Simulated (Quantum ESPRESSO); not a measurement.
# Energy mapping worked by hand: MnPd

Aim: get Heisenberg couplings of MnPd from the energies of collinear orders, with pencil and paper, and test them on an order left out of the fit.

Calculated with Quantum ESPRESSO 7.5; LDA; plane waves with GBRV 1.5 LDA potentials, no spin-orbit coupling.

## (1) The structure

The structure is cubic, space group Pm-3m (No. 221). The conventional cell has a = 3.110 Å, b = 3.110 Å, c = 3.110 Å, α = 90.00°, β = 90.00°, γ = 90.00°. Nearest to Mn lie 8 Pd at 2.69 Å. Nearest to Pd lie 8 Mn at 2.69 Å. Farther neighbours are not listed.

The cell comes from Materials Project 2023-11-01, a database of computed structures, and need not be the stable phase.

## (2) The parallel order

All energies count from this run.

Contents of pw.in:

```
&CONTROL
  calculation = 'scf'
  prefix = 'pwscf'
  outdir = './tmp'
  pseudo_dir = './pseudo'
  disk_io = 'nowf'
/
&SYSTEM
  ibrav = 0
  nat = 2
  ntyp = 2
  ecutwfc = 40
  ecutrho = 280
  nbnd = 24
  occupations = 'smearing'
  smearing = 'fd'
  degauss = 0.00999582
  nspin = 2
  starting_magnetization(1) = 0.2333
  starting_magnetization(2) = 0
/
&ELECTRONS
  conv_thr = 4d-09
  electron_maxstep = 150
  mixing_beta = 0.3
  diagonalization = 'paro'
/
ATOMIC_SPECIES
Mn     54.9380 mn_lda_v1.5.uspp.F.UPF
Pd    106.4200 pd_lda_v1.4.uspp.F.UPF
CELL_PARAMETERS bohr
   5.8772846145    0.0000000000    0.0000000000
   0.0000000000    5.8772846145    0.0000000000
   0.0000000000    0.0000000000    5.8772846145
ATOMIC_POSITIONS crystal
Mn      0.0000000000    0.0000000000    0.0000000000
Pd      0.5000000000    0.5000000000    0.5000000000
K_POINTS automatic
12 12 12 0 0 0
```

Started as:

```sh
$ OMP_NUM_THREADS=1 mpirun -n 2 pw.x -nk 2 -in pw.in > pw.out
```

The log of the run:

```text
Program PWSCF v.7.5 starts
     [... lines left out ...]
     number of atoms/cell      =            2
     [... lines left out ...]
     number of electrons       =        31.00
     number of Kohn-Sham states=           24
     kinetic-energy cutoff     =      40.0000  Ry
     charge density cutoff     =     280.0000  Ry
     scf convergence threshold =      4.0E-09
     [... lines left out ...]
     48 Sym. Ops., with inversion, found
     [... lines left out ...]
     number of k points=    84  Fermi-Dirac smearing, width (Ry)=  0.0100
     [... lines left out ...]
     iteration # 13     ecut=    40.00 Ry     beta= 0.30
     [... lines left out ...]
     Magnetic moment per site  (integrated on atomic sphere of radius R)
     atom   1 (R=0.357)  charge= 13.5110  magn=  3.8454
     atom   2 (R=0.357)  charge= 14.3230  magn=  0.3745
     [... lines left out ...]
     the Fermi energy is    16.2752 ev
!    total energy              =    -409.97640649 Ry
     estimated scf accuracy    <          5.9E-10 Ry
     smearing contrib. (-TS)   =      -0.00542591 Ry
     [... lines left out ...]
     total magnetization       =     4.39 Bohr mag/cell
     absolute magnetization    =     4.42 Bohr mag/cell
     convergence has been achieved in  13 iterations
   JOB DONE.
```

The job ended after 41 s (2 MPI ranks of Arm Neoverse V2, shared host; peak memory 0.21 GiB).

Spin moment in the atom's sphere by atom:

| atom | spin moment in the atom's sphere (μB) |
| --- | --- |
| Mn1 | 3.85 |
| Pd2 | 0.37 |

Numbers from this step:

- smearing term TS: 0.07382 eV
- magnetization: 4.39 μB
- absolute magnetization: 4.423 μB
- final state: ferromagnetic

## (3) The orders used for the fit

The other orders were run with the same settings, on meshes that hold the same points. Free energies are divided by the number of Mn atoms; q is in fractions of the reciprocal vectors of the first run's cell.

| order | atoms | mesh | free energy (eV) | eV per Mn | largest moment (μB) |
| --- | --- | --- | --- | --- | --- |
| F + | 2 | 12×12×12 | -5578.0132 | -5578.0132 | 3.85 |
| AF q=(0,0,1/2) +- | 4 | 12×12×6 | -11156.0817 | -5578.0409 | 3.80 |
| AF q=(0,1/2,1/2) +- | 4 | 12×6×12 | -11156.1080 | -5578.0540 | 3.81 |

## (4) Counting neighbours

With E = −Σ J e_i·e_j over ordered pairs of unit vectors, turning a neighbour from parallel to opposed costs 2J a Mn atom. So an order lies 2 Σ n J over the parallel one, n being the opposed neighbours in each shell.

| shell | distance (Å) | neighbours | opposed in AF q=(0,0,1/2) +- | opposed in AF q=(0,1/2,1/2) +- | opposed in AF q=(1/2,1/2,1/2) +- |
| --- | --- | --- | --- | --- | --- |
| J1 | 3.11 | 6 | 2 | 4 | 6 |
| J2 | 4.40 | 12 | 8 | 8 | 0 |
| J3 | 5.39 | 8 | 8 | 0 | 8 |

Only J1 and J2 are kept.

## (5) Solving

```
2 × 2 × J1 + 2 × 8 × J2 = -27.7 meV    (AF q=(0,0,1/2) +-)
2 × 4 × J1 + 2 × 8 × J2 = -40.8 meV    (AF q=(0,1/2,1/2) +-)
J1 = -3.27 meV
J2 = -0.91 meV
```

## (6) The test

The couplings now give the orders that were left out:

```
2 × 6 × (-3.27) = -39.2 meV    (AF q=(1/2,1/2,1/2) +-)
```

The runs themselves:

| order | atoms | mesh | free energy (eV) | eV per Mn | largest moment (μB) | over the parallel order (meV) | foretold (meV) |
| --- | --- | --- | --- | --- | --- | --- | --- |
| AF q=(1/2,1/2,1/2) +- | 4 | 6×12×12 | -11156.1665 | -5578.0833 | 3.77 | -70.1 | -39.2 |

## (7) Results

```yaml
j1_mn_mn_at_3p11_a: -3.27 meV
j2_mn_mn_at_4p40_a: -0.91 meV
largest_miss_on_the_orders_left_out: 31 meV
```

The model misses the order left out by 31 meV, 44 % of the largest energy difference, so it fails: these couplings alone don't describe the crystal. The largest moment changes by 1.9 % between the orders. Shells that were dropped are folded into the couplings or show in the miss. Energies are free energies at an electronic temperature of 1580 K, which lowers moments and differences where the moments are itinerant.

[Logs and program files are shortened in this print: banners, set-up blocks, solver, clock and traceback lines can be left out without a mark of their own.]

[Logs are printed without paths, hosts, clocks, repeated set-up lines and the standing remarks that a program may print on its own settings, such as how far it seeks lower states.]

[Hosts, paths, dates, database ids (printed as entryN), source tags and the programs' standing remarks are cut or masked in the printed files.]

[Where a cell is said to come from a database of computed structures, the database is the Materials Project.]
